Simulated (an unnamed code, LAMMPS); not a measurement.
# Amorphous 64SiO2-25Y2O3-11Al2O3 (mol %) (164 atoms) under strain

Aim: relax amorphous 64SiO2-25Y2O3-11Al2O3 (mol %) (164 atoms), then change its volume to read the bulk modulus from the stress.

Main program and level: unnamed code; Kohn-Sham DFT, LDA, PAW (set soft_1), plane waves.

## (1) Starting point

The cell holds 164 atoms: 28 Si, 22 Y, 10 Al and 104 O. Its edges and angles: a = 13.264 Å, b = 13.264 Å, c = 13.264 Å, α = 90.0°, β = 90.0°, γ = 90.0°. 164 atoms (28 Si, 22 Er, 10 Al, 104 O) placed at random at 4.5 g/cm³, melted at 5000 K for 10 ps at fixed volume with the Morse and Coulomb pair potential with partial charges (Pedone, Malavasi, Menziani, Cormack and Segre, J. Phys. Chem. B 110, 11780 (2006)). Quenched from 5000 K to 300 K at 10 K/ps and fixed volume, held 10 ps at zero pressure, then minimised at fixed cell. Then Er was replaced by Y and the cell scaled by 1.01 (the potential has no terms for the new elements, so the cell is a start for a DFT relaxation).

What the set-up can't give: The quench rate of 10 K/ps is many orders above laboratory rates, so the cell is likely richer in defects and strain than a real sample. The network of bonds at the start is that of the classical potential that made the cell, and needn't be the one that DFT or experiment would give. The Brillouin zone is sampled at Γ only.

## (2) Single point at the start

The forces at the start show how far the geometry lies from a minimum of this functional.

Input file input.yaml:

```yaml
crystal:
  lattice:
    - [13.26404, 0.0, 0.0]
    - [0.0, 13.26404, 0.0]
    - [0.0, 0.0, 13.26404]
  atoms:
    - { symbol: Si, position: [0.81293, 0.76861, 0.39811] }
    - { symbol: Si, position: [0.48815, 0.47954, 0.15416] }
    - { symbol: Si, position: [0.01221, 0.07574, 0.04432] }
    - { symbol: Si, position: [0.74492, 0.5735, 0.52751] }
    - { symbol: Si, position: [0.19523, 0.75217, 0.22323] }
    - { symbol: Si, position: [0.29007, 0.2296, 0.70986] }
    - { symbol: Si, position: [0.62802, 0.03815, 0.20912] }
    - { symbol: Si, position: [0.73035, 0.52152, 0.13257] }
    - { symbol: Si, position: [0.34317, 0.23918, 0.4235] }
    - { symbol: Si, position: [0.40845, 0.91437, 0.49089] }
    - { symbol: Si, position: [0.30502, 0.59735, 0.48611] }
    - { symbol: Si, position: [0.08904, 0.09473, 0.68852] }
    - { symbol: Si, position: [0.36689, 0.13906, 0.91469] }
    - { symbol: Si, position: [0.45498, 0.0696, 0.6428] }
    - { symbol: Si, position: [0.65755, 0.68701, 0.26164] }
    - { symbol: Si, position: [0.22218, 0.45479, 0.66447] }
    - { symbol: Si, position: [0.56926, 0.40468, 0.84025] }
    - { symbol: Si, position: [0.0528, 0.31127, 0.99558] }
    - { symbol: Si, position: [0.4177, 0.66811, 0.02037] }
    - { symbol: Si, position: [0.43864, 0.76609, 0.69223] }
    - { symbol: Si, position: [0.87623, 0.19109, 0.73658] }
    - { symbol: Si, position: [0.8026, 0.195, 0.50916] }
    - { symbol: Si, position: [0.31794, 0.45634, 0.30771] }
    - { symbol: Si, position: [0.82189, 0.96875, 0.76074] }
    - { symbol: Si, position: [0.77528, 0.11502, 0.04445] }
    - { symbol: Si, position: [0.03353, 0.71561, 0.61543] }
    - { symbol: Si, position: [0.16766, 0.33201, 0.20082] }
    - { symbol: Si, position: [0.66392, 0.80608, 0.69677] }
    - { symbol: "Y", position: [0.95419, 0.59947, 0.98311] }
    - { symbol: "Y", position: [0.96293, 0.9597, 0.51674] }
    - { symbol: "Y", position: [0.63274, 0.13741, 0.82235] }
    - { symbol: "Y", position: [0.78176, 0.38361, 0.33199] }
    [... 126 atom lines left out ...]
    - { symbol: O, position: [0.61685, 0.33984, 0.33073] }
    - { symbol: O, position: [0.72167, 0.90544, 0.73676] }
    - { symbol: O, position: [0.90252, 0.74333, 0.31953] }
    - { symbol: O, position: [0.85281, 0.26568, 0.42522] }
    - { symbol: O, position: [0.48079, 0.11694, 0.88715] }
    - { symbol: O, position: [0.65197, 0.80775, 0.57761] }
kpoints:
  mp_grid: { grid: [1, 1, 1] }
hamiltonian:
  xc: lda
  pseudopotentials: { kind: paw, paw: { folder: soft_1 }, xc_functional: pbe }
scf:
  occupations: { method: fixed }
output:
  forces: true
```

Run with:

```sh
> dft run input.yaml --threads 4 --pin off --max-ram 8192MiB --backend cpu --events-out ev --progress --plain --runs-dir out
```

Numbers of over 12 decimals in the logs are rounded to 6 here.

Output:

```text
[...]
Pseudopotentials: kind: paw
Pseudopotential: Si, paw, valence charge 4, recommended cutoff 420 eV (normal), soft_1/Si.paw
Pseudopotential: Y, paw, valence charge 11, recommended cutoff 420 eV (normal), soft_1/Y.paw
Pseudopotential: Al, paw, valence charge 3, recommended cutoff 420 eV (normal), soft_1/Al.paw
Pseudopotential: O, paw, valence charge 6, recommended cutoff 420 eV (normal), soft_1/O.paw
[...]
Crystal: 164 atoms, lattice volume = 2333.606 Å³
Basis set: ecut = 420 eV, 45769 PW (Γ)
Bands: 668, of which v1, the nominal top of the filled ones, is band 504 counted from 1 (503 counted from 0)
Symmetry: 1 space group operations
Space group: P1 (ITA 1), of the structure as read, at distance tolerance 1.3e-4 Å
k-points: 1
[...]
Initial density: superposition of atomic densities (chi_scale 0.1, normalization cell, long waves 25 % of neutral atoms (reshape's long-wave potential 1.25 eV rms, cloud 2.56 Å wide))
Initial wavefunctions: pseudopotential atomic-orbital guess
[...]
SCF iter   1: F=—  HF=-162634.262906 eV  |F-HF|=—  |Δ(HF+E_count)|=         —  Δρ=7.83e-2  dr2=2.26e2  ethr=3.10e-3  ⟨swp⟩=5.0  Hψ=1963  notcnv=0  defer=161
preconditioner: auto → Resta (q_TF=auto, 2.372 Å⁻¹)  ε∞=4.2  [insulator: Δε(μ)=0.329 eV  Ē_g=12.439 eV  n_scr=514 (ndim 8)  ℏωp=22.2 eV  f_vac=0.032  ε∞_Penn≈4.2]
SCF iter   2: F=—  HF=-162576.491529 eV  |F-HF|=—  |Δ(HF+E_count)|=    5.78e1  Δρ=3.73e-2  dr2=5.30e1  ethr=3.10e-3  ⟨swp⟩=3.0  Hψ=1173  notcnv=0  defer=158
SCF iter   3: F=—  HF=-162561.406499 eV  |F-HF|=—  |Δ(HF+E_count)|=    1.51e1  Δρ=1.70e-2  dr2=1.17e1  ethr=3.10e-3  ⟨swp⟩=3.0  Hψ=1154  notcnv=0  defer=156
automatic band count: iteration 3 solves 664 bands in place of 668: the levels show a gap, and the empty bands left out lie too high to hold charge; the band table lists the bands solved (type scf.n_extra_bands for more)
SCF iter   4: F=—  HF=-162558.186197 eV  |F-HF|=—  |Δ(HF+E_count)|=    3.22e0  Δρ=7.03e-3  dr2=1.19e0  ethr=1.16e-3  ⟨swp⟩=4.0  Hψ=855  notcnv=0  defer=157
SCF iter   5: F=—  HF=-162558.028030 eV  |F-HF|=—  |Δ(HF+E_count)|=   1.58e-1  Δρ=4.63e-3  dr2=5.11e-1  ethr=1.18e-4  ⟨swp⟩=3.0  Hψ=1010  notcnv=0  defer=158
[...]
SCF iter  14: F=—  HF=-162557.951379 eV  |F-HF|=—  |Δ(HF+E_count)|=   1.80e-7  Δρ=3.22e-6  dr2=2.47e-7  ethr=6.57e-11  ⟨swp⟩=2.0  Hψ=884  notcnv=0  defer=157
SCF iter  15: F=-162557.951379 eV  HF=-162557.951379 eV  |F-HF|=9.28e-9  |Δ(HF+E_count)|=   1.07e-8  Δρ=1.05e-6  dr2=3.18e-8  ethr=9.92e-12  ⟨swp⟩=4.0  Hψ=1957  notcnv=0
SCF 1 converged in 15 iterations: F = -162557.951379 eV  dr2 = 3.18e-8
[...]
SCF converged after 15 iterations
Free energy (F): -162557.951379 eV
Harris-Foulkes:  -162557.951379 eV  (|F-HF|=9.28e-9)
Internal energy: -162557.951379 eV  (E = F + TS)
E sigma→0 (E₀):  -162557.951379 eV
Fermi energy:    4.604725 eV
--- Per-component energies (eV) ---
[...]
Σ components = -162557.951379   (vs F -162557.951379, Δ=0.00e0)
--- Forces (eV/Å), atoms counted from 1 ---
  atom   1  Si    -0.91806799    -1.69086020    -0.94826753
  atom   2  Si    -0.39531616     0.48819775    -0.75408809
  atom   3  Si    -0.99025514     1.38298032     0.87821949
  atom   4  Si    -0.41023502     0.63408484     0.05086626
[...]
atom 164  O     -0.27092154    -0.45151028    -0.64779196
  max |Σ_I F_I| component: 1.54e-4 eV/Å
```

Run time: 25 s. Hardware: 4 threads of Intel Xeon 6975P-C (Granite Rapids), shared host; peak memory 3.4 GiB.

The r.m.s. force at the start is 0.69 eV/Å.

## (3) Cell and atoms relaxed

Cell and atoms are freed together, to release stress as well as forces.

Input file input.yaml:

```yaml
crystal:
  lattice:
    - [13.26404, 0.0, 0.0]
    - [0.0, 13.26404, 0.0]
    - [0.0, 0.0, 13.26404]
  atoms:
    [... the 164 atom lines of step 2 ...]
kpoints:
  mp_grid: { grid: [1, 1, 1] }
hamiltonian:
  xc: lda
  pseudopotentials: { kind: paw, paw: { folder: soft_1 }, xc_functional: pbe }
scf:
  occupations: { method: fixed }
output:
  forces: true
relax:
  f_tol: 0.05
  max_steps: 150
  cell: {}
```

Output:

```text
[...]
Crystal: 164 atoms, lattice volume = 2333.606 Å³
Basis set: ecut = 420 eV, 45769 PW (Γ)
Bands: 668, of which v1, the nominal top of the filled ones, is band 504 counted from 1 (503 counted from 0)
Symmetry: 1 space group operations
[...]
k-points: 1
[...]
SCF iter   1: F=—  HF=-162634.262906 eV  |F-HF|=—  |Δ(HF+E_count)|=         —  Δρ=7.83e-2  dr2=2.26e2  ethr=3.10e-3  ⟨swp⟩=5.0  Hψ=1963  notcnv=0  defer=161
[...]
SCF iter   5: F=—  HF=-162558.028037 eV  |F-HF|=—  |Δ(HF+E_count)|=   1.58e-1  Δρ=4.63e-3  dr2=5.11e-1  ethr=1.18e-4  ⟨swp⟩=3.0  Hψ=1010  notcnv=0  defer=158
[...]
SCF iter  14: F=—  HF=-162557.951379 eV  |F-HF|=—  |Δ(HF+E_count)|=   1.80e-7  Δρ=3.22e-6  dr2=2.47e-7  ethr=6.57e-11  ⟨swp⟩=2.0  Hψ=884  notcnv=0  defer=157
SCF iter  15: F=-162557.951379 eV  HF=-162557.951379 eV  |F-HF|=9.49e-9  |Δ(HF+E_count)|=   1.07e-8  Δρ=1.05e-6  dr2=3.19e-8  ethr=9.92e-12  ⟨swp⟩=4.0  Hψ=1957  notcnv=0
SCF 1 converged in 15 iterations: F = -162557.951379 eV  dr2 = 3.19e-8
[...]
relax step   1: F+E_penalty+E_count = -162557.95137935 eV  Δ(F+E_penalty+E_count) = +0.000e0 eV  max|allowed force component| = 2.368e0 eV/Å  Δτ_max = 0.0000 Å  P = -6.414 GPa  Ω = 2333.606 Å³  (15 SCF iters, dr2 threshold 1.00e-7 eV, accepted)
[... from here on, the SCF cycles and remarks between the steps are left out ...]
relax step   2: F+E_penalty+E_count = -162564.44882670 eV  Δ(F+E_penalty+E_count) = -6.497e0 eV  max|allowed force component| = 1.768e0 eV/Å  Δτ_max = 0.1948 Å  P = +1.374 GPa  Ω = 2177.828 Å³  energy of the carried Pulay correction = +4.380e-1 eV  (9 SCF iters, dr2 threshold 1.64e-5 eV, accepted)
relax step   3: F+E_penalty+E_count = -162565.77446336 eV  Δ(F+E_penalty+E_count) = -1.326e0 eV  max|allowed force component| = 1.103e0 eV/Å  Δτ_max = 0.0995 Å  P = +0.146 GPa  Ω = 2194.392 Å³  energy of the carried Pulay correction = +3.900e-1 eV  (8 SCF iters, dr2 threshold 1.64e-5 eV, accepted)
relax step   4: F+E_penalty+E_count = -162566.87222009 eV  Δ(F+E_penalty+E_count) = -1.098e0 eV  max|allowed force component| = 4.824e-1 eV/Å  Δτ_max = 0.2000 Å  P = -0.023 GPa  Ω = 2184.974 Å³  energy of the carried Pulay correction = +4.172e-1 eV  (8 SCF iters, dr2 threshold 1.64e-5 eV, accepted)
relax step   5: F+E_penalty+E_count = -162567.32271140 eV  Δ(F+E_penalty+E_count) = -4.505e-1 eV  max|allowed force component| = 2.184e-1 eV/Å  Δτ_max = 0.2000 Å  P = -0.054 GPa  Ω = 2175.888 Å³  energy of the carried Pulay correction = +4.436e-1 eV  (7 SCF iters, dr2 threshold 1.45e-5 eV, accepted)
relax step   6: F+E_penalty+E_count = -162567.63304673 eV  Δ(F+E_penalty+E_count) = -3.103e-1 eV  max|allowed force component| = 2.813e-1 eV/Å  Δτ_max = 0.2000 Å  P = -0.081 GPa  Ω = 2168.331 Å³  energy of the carried Pulay correction = +4.657e-1 eV  (8 SCF iters, dr2 threshold 2.98e-6 eV, accepted)
relax step   7: F+E_penalty+E_count = -162567.75843869 eV  Δ(F+E_penalty+E_count) = -1.254e-1 eV  max|allowed force component| = 4.913e-1 eV/Å  Δτ_max = 0.1942 Å  P = -0.156 GPa  Ω = 2161.025 Å³  energy of the carried Pulay correction = +4.870e-1 eV  (8 SCF iters, dr2 threshold 4.94e-6 eV, accepted)
relax step   8: F+E_penalty+E_count = -162568.02624937 eV  Δ(F+E_penalty+E_count) = -2.678e-1 eV  max|allowed force component| = 3.188e-1 eV/Å  Δτ_max = 0.2000 Å  P = +0.064 GPa  Ω = 2153.373 Å³  energy of the carried Pulay correction = +5.095e-1 eV  (8 SCF iters, dr2 threshold 1.51e-5 eV, accepted)
relax step   9: F+E_penalty+E_count = -162568.16848177 eV  Δ(F+E_penalty+E_count) = -1.422e-1 eV  max|allowed force component| = 1.498e-1 eV/Å  Δτ_max = 0.2000 Å  P = -0.021 GPa  Ω = 2150.717 Å³  energy of the carried Pulay correction = +5.173e-1 eV  (8 SCF iters, dr2 threshold 6.35e-6 eV, accepted)
relax step  10: F+E_penalty+E_count = -162568.23065513 eV  Δ(F+E_penalty+E_count) = -6.217e-2 eV  max|allowed force component| = 3.398e-1 eV/Å  Δτ_max = 0.1930 Å  P = -0.189 GPa  Ω = 2146.268 Å³  energy of the carried Pulay correction = +5.304e-1 eV  (8 SCF iters, dr2 threshold 1.40e-6 eV, accepted)
relax step  11: F+E_penalty+E_count = -162568.35446695 eV  Δ(F+E_penalty+E_count) = -1.238e-1 eV  max|allowed force component| = 3.702e-1 eV/Å  Δτ_max = 0.1951 Å  P = -0.068 GPa  Ω = 2142.126 Å³  energy of the carried Pulay correction = +5.426e-1 eV  (8 SCF iters, dr2 threshold 7.22e-6 eV, accepted)
relax step  12: F+E_penalty+E_count = -162568.52007539 eV  Δ(F+E_penalty+E_count) = -1.656e-1 eV  max|allowed force component| = 1.822e-1 eV/Å  Δτ_max = 0.2000 Å  P = -0.021 GPa  Ω = 2138.803 Å³  energy of the carried Pulay correction = +5.525e-1 eV  (8 SCF iters, dr2 threshold 8.57e-6 eV, accepted)
relax step  13: F+E_penalty+E_count = -162568.59126338 eV  Δ(F+E_penalty+E_count) = -7.119e-2 eV  max|allowed force component| = 2.755e-1 eV/Å  Δτ_max = 0.2000 Å  P = +0.006 GPa  Ω = 2136.024 Å³  energy of the carried Pulay correction = +5.607e-1 eV  (8 SCF iters, dr2 threshold 2.08e-6 eV, accepted)
[...]
relax step  26: F+E_penalty+E_count = -162569.00232192 eV  Δ(F+E_penalty+E_count) = -1.897e-2 eV  max|allowed force component| = 1.657e-1 eV/Å  Δτ_max = 0.2000 Å  P = -0.039 GPa  Ω = 2114.266 Å³  energy of the carried Pulay correction = +6.255e-1 eV  (8 SCF iters, dr2 threshold 1.66e-6 eV, accepted)
relax step  27: F+E_penalty+E_count = -162569.01184066 eV  Δ(F+E_penalty+E_count) = -9.519e-3 eV  max|allowed force component| = 8.184e-2 eV/Å  Δτ_max = 0.0244 Å  P = -0.002 GPa  Ω = 2114.762 Å³  energy of the carried Pulay correction = +6.240e-1 eV  (6 SCF iters, dr2 threshold 1.72e-6 eV, accepted)
relax step  28: F+E_penalty+E_count = -162569.02199168 eV  Δ(F+E_penalty+E_count) = -1.015e-2 eV  max|allowed force component| = 2.230e-1 eV/Å  Δτ_max = 0.2000 Å  P = +0.024 GPa  Ω = 2114.272 Å³  energy of the carried Pulay correction = +6.255e-1 eV  (9 SCF iters, dr2 threshold 4.19e-7 eV, accepted)
relax step  29: F+E_penalty+E_count = -162569.02594280 eV  Δ(F+E_penalty+E_count) = -3.951e-3 eV  max|allowed force component| = 8.836e-2 eV/Å  Δτ_max = 0.1014 Å  P = +0.004 GPa  Ω = 2115.580 Å³  energy of the carried Pulay correction = +6.216e-1 eV  (7 SCF iters, dr2 threshold 3.11e-6 eV, accepted)
relax step  30: F+E_penalty+E_count = -162569.06191833 eV  Δ(F+E_penalty+E_count) = -3.598e-2 eV  max|allowed force component| = 1.545e-1 eV/Å  Δτ_max = 0.2000 Å  P = -0.009 GPa  Ω = 2116.043 Å³  energy of the carried Pulay correction = +6.202e-1 eV  (9 SCF iters, dr2 threshold 4.88e-7 eV, accepted)
relax step  31: F+E_penalty+E_count = -162569.07682614 eV  Δ(F+E_penalty+E_count) = -1.491e-2 eV  max|allowed force component| = 1.073e-1 eV/Å  Δτ_max = 0.0314 Å  P = +0.021 GPa  Ω = 2116.867 Å³  energy of the carried Pulay correction = +6.177e-1 eV  (6 SCF iters, dr2 threshold 1.49e-6 eV, accepted)
relax step  32: F+E_penalty+E_count = -162569.08343714 eV  Δ(F+E_penalty+E_count) = -6.611e-3 eV  max|allowed force component| = 2.084e-1 eV/Å  Δτ_max = 0.2000 Å  P = +0.054 GPa  Ω = 2118.559 Å³  energy of the carried Pulay correction = +6.127e-1 eV  (8 SCF iters, dr2 threshold 7.19e-7 eV, accepted)
relax step  33: F+E_penalty+E_count = -162569.09406120 eV  Δ(F+E_penalty+E_count) = -1.062e-2 eV  max|allowed force component| = 2.508e-1 eV/Å  Δτ_max = 0.0471 Å  P = -0.010 GPa  Ω = 2119.864 Å³  energy of the carried Pulay correction = +6.088e-1 eV  (7 SCF iters, dr2 threshold 2.71e-6 eV, accepted)
relax step  34: F+E_penalty+E_count = -162569.09426456 eV  Δ(F+E_penalty+E_count) = -2.034e-4 eV  max|allowed force component| = 2.494e-1 eV/Å  Δτ_max = 0.0008 Å  P = -0.010 GPa  Ω = 2119.846 Å³  energy of the carried Pulay correction = +6.088e-1 eV  (2 SCF iters, dr2 threshold 3.93e-6 eV, accepted)
relax step  35: F+E_penalty+E_count = -162569.01918940 eV  Δ(F+E_penalty+E_count) = +7.508e-2 eV  max|allowed force component| = 3.392e-1 eV/Å  Δτ_max = 0.1947 Å  P = -0.133 GPa  Ω = 2119.740 Å³  energy of the carried Pulay correction = +6.091e-1 eV  (8 SCF iters, dr2 threshold 3.89e-6 eV, rejected (line search))
relax step  36: F+E_penalty+E_count = -162569.11023078 eV  Δ(F+E_penalty+E_count) = -1.597e-2 eV  max|allowed force component| = 4.525e-2 eV/Å  Δτ_max = 0.0347 Å  P = +0.009 GPa  Ω = 2118.463 Å³  energy of the carried Pulay correction = +6.130e-1 eV  (11 SCF iters, accepted)
relax step  37: F+E_penalty+E_count = -162568.78869540 eV  Δ(F+E_penalty+E_count) = +3.215e-1 eV  max|allowed force component| = 4.497e-2 eV/Å  Δτ_max = 0.0000 Å  P = -0.263 GPa  Ω = 2118.463 Å³  stress off target by 3.75e-1 GPa  SCF on the basis re-selected at this cell (its energy is not comparable with the rows above)  (7 SCF iters)
relax step  38: F+E_penalty+E_count = -162568.81672476 eV  Δ(F+E_penalty+E_count) = -2.803e-2 eV  max|allowed force component| = 7.246e-2 eV/Å  Δτ_max = 0.0373 Å  P = +0.027 GPa  Ω = 2111.879 Å³  energy of the carried Pulay correction = +2.000e-2 eV  (8 SCF iters, dr2 threshold 3.52e-7 eV, accepted)
relax step  39: F+E_penalty+E_count = -162568.81728257 eV  Δ(F+E_penalty+E_count) = -5.578e-4 eV  max|allowed force component| = 2.023e-2 eV/Å  Δτ_max = 0.0162 Å  P = -0.016 GPa  Ω = 2112.455 Å³  energy of the carried Pulay correction = +1.826e-2 eV  (7 SCF iters, dr2 threshold 3.28e-7 eV, accepted)
relax step  40: F+E_penalty+E_count = -162568.79953699 eV  Δ(F+E_penalty+E_count) = +1.775e-2 eV  max|allowed force component| = 2.022e-2 eV/Å  Δτ_max = 0.0000 Å  P = -0.026 GPa  Ω = 2112.455 Å³  stress off target by 4.25e-2 GPa  SCF on the basis re-selected at this cell (its energy is not comparable with the rows above)  (5 SCF iters)
[...]
SCF converged after 5 iterations
Free energy (F): -162568.799537 eV
[...]
Internal energy: -162568.799537 eV  (E = F + TS)
E sigma→0 (E₀):  -162568.799537 eV
Fermi energy:    5.466311 eV
[...]
Σ components = -162568.799537   (vs F -162568.799537, Δ=0.00e0)
--- Forces (eV/Å), atoms counted from 1 ---
  atom   1  Si     0.00143361    -0.00656199    -0.00367438
  atom   2  Si    -0.00888831    -0.00129339     0.00114529
  atom   3  Si     0.00557819     0.00674661    -0.00270491
  atom   4  Si    -0.00310023    -0.00110964     0.00045191
[...]
atom 164  O     -0.00080988     0.00326224    -0.00119457
  max |Σ_I F_I| component: 1.68e-4 eV/Å
--- Stress (GPa, compression-positive) ---
       -0.023072       0.001515       0.004389
        0.001515      -0.041852       0.004027
        0.004389       0.004027      -0.014318
  P = ⅓ Tr σ = -0.0264 GPa (-0.264 kbar)
--- Relaxed structure (38 steps of the walk, 35 accepted, 2 SCFs on fresh bases) ---
  F+E_penalty+E_count = -162568.79953699 eV   max|allowed force component| = 2.022e-2 eV/Å   (the final SCF, on the basis selected at the relaxed cell)
  cell:  # Å, volume = 2112.4554 Å³
    - [12.937438, -0.056173, 0.025595]
    - [-0.056173, 12.261608, 0.225712]
    - [0.025595, 0.225712, 13.321029]
  atoms:
    - { symbol: Si, position: [0.827738, 0.751565, 0.376867] }
    - { symbol: Si, position: [0.469019, 0.484104, 0.143957] }
    - { symbol: Si, position: [0.016646, 0.059379, 0.069559] }
    - { symbol: Si, position: [0.735714, 0.562792, 0.521165] }
[...]
- { symbol: O, position: [0.651345, 0.833730, 0.577760] }
```

Elapsed: 13 min, on 4 threads; peak memory 3.4 GiB.

The relaxation converged after 38 steps, with a largest force component of 0.020 eV/Å.

[end of part 1 of 3]

[Logs are printed without paths, hosts, clocks, repeated set-up lines and the standing remarks that a program may print on its own settings, such as how far it seeks lower states.]

[Hosts, paths, dates, database ids (printed as entryN), source tags and the programs' standing remarks are cut or masked in the printed files.]
